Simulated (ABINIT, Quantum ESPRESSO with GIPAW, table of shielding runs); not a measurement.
# What the valence ZORA terms do to the shieldings of CsH in space group Pm-3m, part 3 of 3

Wanted: shieldings of CsH in space group Pm-3m from two unrelated programs, to see how far they agree and what the ZORA terms of the valence add.

ABINIT 10.8.3 and Quantum ESPRESSO with GIPAW.

So far, shielding along dipole (ppm): step 4 (converse method: dipole on Cs1; PBE, zora 0, 32 Ha, 4×4×4 …, PBE JTH, ABINIT) 5504; step 5 (PBE JTH spin-orbit, zora 3) 5509; step 6 (r2SCAN JTH, cutoff 36 Ha, pawecutdg 72 Ha) 5654.

**7. A run with a fault**

Level of this step: DFT, PBE, plane-wave PAW (JTH 2.0), scalar-relativistic datasets, non-relativistic dipole terms (zora 0), shielding from the orbital moment that a nuclear dipole induces (ABINIT).

Input file run.abi:

```
ndtset 2
acell 3*1.0 Angstrom
rprim
  3.81840854 0.00000000 0.00000000
  0.00000000 3.81840854 0.00000000
  0.00000000 0.00000000 3.81840854
natom 2
ntypat 2
znucl 55 1
typat 1 2
xred
  0.00000000 0.00000000 0.00000000
  0.50000000 0.50000000 0.50000000
pseudos "Cs_PBE_JTH.xml, H_PBE_JTH.xml"
ecut 32
pawecutdg 64
pawovlp -1
kptopt 3
ngkpt 4 4 4
nshiftk 1
shiftk 0.5 0.5 0.5
nband 5
occopt 1
nsym 1
symmorphi 0
istwfk *1
chkprim 0
chksymbreak 0
chksymtnons 0
optforces 0
optstress 0
pawcpxocc 2
usexcnhat 0
paral_atom 0
paral_kgb 0
prtden 0
prteig 0
prtebands 0
prtgsr 0
natnd 1
iatnd 1
atndlist 200 0 0
tolvrs1 1d-14
nstep1 50
rfddk2 1
rfdir2 1 1 1
iscf2 -3
getwfk2 -1
orbmag2 2
tolwfr2 1d-18
nstep2 30
prtwf2 0
```

On the command line:

```sh
> abinit run.abi > log
```

Numbers of over 12 decimals in the logs are rounded to 6 here.

Output:

```text
DATASET    1 : space group P1 (#  1); Bravais aP (primitive triclinic)
[...]
Values of the parameters that define the memory need for DATASET  1.
     intxc =       0    ionmov =       0      iscf =      17    lmnmax =      18
     lnmax =       6     mgfft =      40  mpssoang =       3    mqgrid =    3001
     natom =       2  nloc_mem =       2    nspden =       1   nspinor =       1
    nsppol =       1      nsym =       1    n1xccc =       1    ntypat =       2
    occopt =       1   xclevel =       2
       mpw =        3253          nfft =       64000          nkpt =          64
 PAW method is used; the additional fine FFT grid is defined by:
   mgfftf=        54    nfftf =    157464
[...]
DATASET    2 : space group P1 (#  1); Bravais aP (primitive triclinic)
[...]
Values of the parameters that define the memory need for DATASET  2 (RF).
     intxc =       0      iscf =      -3    lmnmax =      18     lnmax =       6
     mgfft =      40  mpssoang =       3    mqgrid =    3001     natom =       2
  nloc_mem =       2    nspden =       1   nspinor =       1    nsppol =       1
      nsym =       1    n1xccc =       1    ntypat =       2    occopt =       1
   xclevel =       2
      nfft =       64000          nkpt =          64
[...]
acell      1.8897261259E+00  1.8897261259E+00  1.8897261259E+00 Bohr
              amu      1.32905430E+02  1.00794000E+00
         atndlist      2.0000000000E+02  0.0000000000E+00  0.0000000000E+00
[...]
ecut      3.20000000E+01 Hartree
           getwfk1          0
           getwfk2         -1
            iatnd        1    0
             iscf1         17
             iscf2         -3
              ixc     -101130
           jdtset        1    2
     [kpt list left out]
           kptopt           3
         kptrlatt        4    0    0      0    4    0      0    0    4
[...]
natnd           1
            natom           2
            nband           5
           ndtset           2
            ngfft          40      40      40
          ngfftdg          54      54      54
             nkpt          64
            nstep1         50
            nstep2         30
             nsym           1
           ntypat           2
        nucdipmom      2.0000000000E+02  0.0000000000E+00  0.0000000000E+00
[...]
occ      2.000000  2.000000  2.000000  2.000000  2.000000
[...]
optforces           0
        optstress           0
           orbmag1          0
           orbmag2          2
        pawcpxocc           2
        pawecutdg      6.40000000E+01 Hartree
          pawovlp     -1.0000000000E+00
[...]
rfddk1          0
            rfddk2          1
[...]
2DEtotal=   -0.1030629822E+02 Ha. Also 2DEtotal=   -0.280448661657E+03 eV
    (  non-var. 2DEtotal :   -1.0306298220E+01 Ha)
[...]
symkpt : not enough symmetry to change the number of k points.

 Initialisation of the first-order wave-functions :
  ireadwf=   0
[...]
solver: {iscf: -3, nstep: 30, nline: 4, wfoptalg: 10, }
tolerances: {tolwfr: 1.00E-18, }
[...]
ETOT  2  -10.306291601938     -7.581E-03 2.221E-05 0.000E+00
 ETOT  3  -10.306298208575     -6.607E-06 3.238E-08 0.000E+00
 ETOT  4  -10.306298221022     -1.245E-08 9.104E-11 0.000E+00
 ETOT  5  -10.306298221051     -2.896E-11 2.551E-13 0.000E+00
 ETOT  6  -10.306298221051     -7.283E-14 8.263E-16 0.000E+00
 ETOT  7  -10.306298221051      3.553E-15 3.891E-18 0.000E+00
 ETOT  8  -10.306298221051      7.105E-15 9.887E-19 0.000E+00

 At SCF step    8   max residual=  9.89E-19 < tolwfr=  1.00E-18 =>converged.
[...]
----iterations are completed or convergence reached----
[...]
f-sum rule ratio=    1.0410606293E+00
 Expectation of eigenvalue derivatives (hartree) for nkpt=  64  k points:
  (in case of degenerate eigenvalues, averaged derivative)
 [levels by k-point left out]

 Nine components of 2nd-order total energy (hartree) are
 1,2,3: 0th-order hamiltonian combined with 1st-order wavefunctions
     kin0=   1.65263358E+01 eigvalue=   3.69310283E+00  local=  -1.10932459E+01  nclr dpl0=  -9.90191933E-03
 4,5,6: 1st-order hamiltonian combined with 1st and 0th-order wfs
     kin1=  -1.57871318E+01  Hartree=   0.00000000E+00     xc=   0.00000000E+00  nclr dpl1=   1.51255582E-05
 7,8,9: eventually, occupation + non-local contributions
    edocc=   0.00000000E+00     enl0=   1.24187691E+00   enl1=  -4.87734931E+00
 10: eventually, PAW "on-site" Hxc contribution: epaw1=   0.00000000E+00
 1-10 gives the relaxation energy (to be shifted if some occ is /=2.0)
   erelax=  -1.03062982E+01
 11 Contribution from 1st-order change of wavefunctions overlap
 eovl1 =   2.59347769E-02
  No Ewald or frozen-wf contrib.: the relaxation energy is the total one
 2DEtotal=   -0.1030629822E+02 Ha. Also 2DEtotal=   -0.280448661659E+03 eV
    (  non-var. 2DEtotal :   -1.0306298220E+01 Ha)
[...]
Orbital magnetic moment computed with DFPT derivative wavefunctions

 Orbital magnetic moment, Cartesian directions :
 -1.07886298E+00  7.33439308E-11 -1.70960507E-11

 Chern vector, Cartesian directions :
 -8.17070678E-04  3.06225560E-13 -3.04554391E-13

 Orbital magnetic moment, term-by-term breakdown :
     rho(1) CC :  -9.41554870E-01  7.24965800E-11 -1.47663562E-11
    rho(1) VV1 :  -2.29954129E-01 -7.92157822E-13 -4.17884755E-13
    rho(1) VV2 :  -4.74708175E-03 -3.63110119E-14 -2.43353506E-14
     rho(0) NL :   1.37179104E+00  1.66619020E-12 -1.83163001E-12
   <L_R> terms :  -7.54477338E-02  4.96843499E-15 -5.65637051E-14
 <A0.An> terms :  -1.99939454E-03  4.66100995E-15  7.19269343E-16
    Lamb terms :  -1.19695081E+00  0.00000000E+00  0.00000000E+00
 Chern vector, term-by-term breakdown :
  Ch CC :  -1.61165325E-03  3.06499933E-13 -3.06499948E-13
 Ch vv1 :   7.94582574E-04 -2.74373337E-16  1.94555643E-15
 Ch vv2 :   1.37642854E-21 -1.24181352E-22  4.70187619E-23
[...]
---- first-order wavefunction calculations are completed ----

 respfn : d/dk was computed, but no 2DTE, so no DDB output.

== END DATASET(S) ==

[key lines of the parts left out:]
Total energy DC (eV): -2.11946484979319E+05
```

The run ends, but the fault (a dipole far too strong) gives 5394.3 ppm where the run without it gave 5503.6, with a Chern vector of length 4.1e-06 for each unit of dipole.

**8. Cost against result**

The runs with the dipole on the other atom differ from those above in iatnd alone.

```csv
level,dipole on,shielding along it (ppm),Chern vector
"PBE, zora 0, 32 Ha, 4×4×4 (shifted)",Cs1,5503.6,2.4e-06
"PBE, zora 0, 32 Ha, 4×4×4 (shifted)",H2,18.7,1.2e-08
"PBE, zora 3, 32 Ha, 4×4×4 (shifted)",Cs1,5508.6,3.5e-07
"PBE, zora 3, 32 Ha, 4×4×4 (shifted)",H2,18.4,2.7e-08
"r2SCAN, zora 0, 36 Ha, 4×4×4 (shifted)",Cs1,5654.4,2.3e-06
"r2SCAN, zora 0, 36 Ha, 4×4×4 (shifted)",H2,18.8,6.5e-09
```

Isotropic shieldings in ppm, all without the macroscopic shape term. Core time is summed over the runs of a row, on shared hosts.

```csv
method,functional,relativity,cutoff,mesh,core time,σ Cs1,σ H2
GIPAW,PBE,scalar,55 Ry,5×5×5,69 s,5489.9,18.0
converse (too coarse for a site),PBE,zora 0,32 Ha,"4×4×4, shifted",-,5503.6,18.7
converse (too coarse for a site),PBE,zora 3,32 Ha,"4×4×4, shifted",-,5508.6,18.4
converse (too coarse for a site),r2SCAN,zora 0,36 Ha,"4×4×4, shifted",-,5654.4,18.8
```

**9. What came out**

```json
{
  "σ_iso of 133Cs (Cs1), GIPAW": "5489.9 ppm",
  "σ_iso of 133Cs (Cs1), converse, zora 0, not converged": "5503.6 ppm",
  "σ_iso of 1H (H2), GIPAW": "18.0 ppm",
  "σ_iso of 1H (H2), converse, zora 0": "18.7 ppm"
}
```

In words: On the one mesh run at this cutoff the Chern vector is over 2.5e-7 for the dipole on Cs1, so the converse value there is not converged with mesh or cutoff. The converse values lie +13.7 ppm (Cs1) and +0.6 ppm (H2) from GIPAW's. GIPAW's own mesh and cutoff were not varied. Going from zora 0 to zora 3 on the same mesh moves Cs1 by +5.0 ppm and H2 by -0.3 ppm. These runs aren't converged for every site and their mesh errors needn't cancel. That step holds the scalar ZORA dipole terms as well as spin-orbit coupling, for the valence alone: the frozen cores keep their Lamb term, so their own relativistic and spin response, hundreds to thousands of ppm on an atom as heavy as Cs, is missing. The spin response has no exchange-correlation kernel (nspden 1). r2SCAN in place of PBE moves Cs1 by +150.8 ppm and H2 by +0.1 ppm; the datasets were made with PBE. The mesh is too coarse for a site at least, so part of that may be mesh error. GIPAW's log warns of levels that differ between two diagonalisations, on empty bands alone, which the response doesn't use. This build of gipaw.x prints that it isn't audited and that its numbers are no references by themselves. Atoms are fixed at the given structure, with no thermal motion. The shape term of a sphere, left out, would add about 7 ppm to every shielding, by GIPAW's valence susceptibility. This structure type isn't the form of CsH at ambient conditions.

[Banner, clock, file and dataset-listing lines were taken out of the logs.]

[Logs are printed without paths, hosts, clocks, repeated set-up lines and the standing remarks that a program may print on its own settings, such as how far it seeks lower states.]

[Hosts, paths, dates, database ids (printed as entryN), source tags and the programs' standing remarks are cut or masked in the printed files.]

[This study's Quantum ESPRESSO runs used a patched development version (8.0dev).]
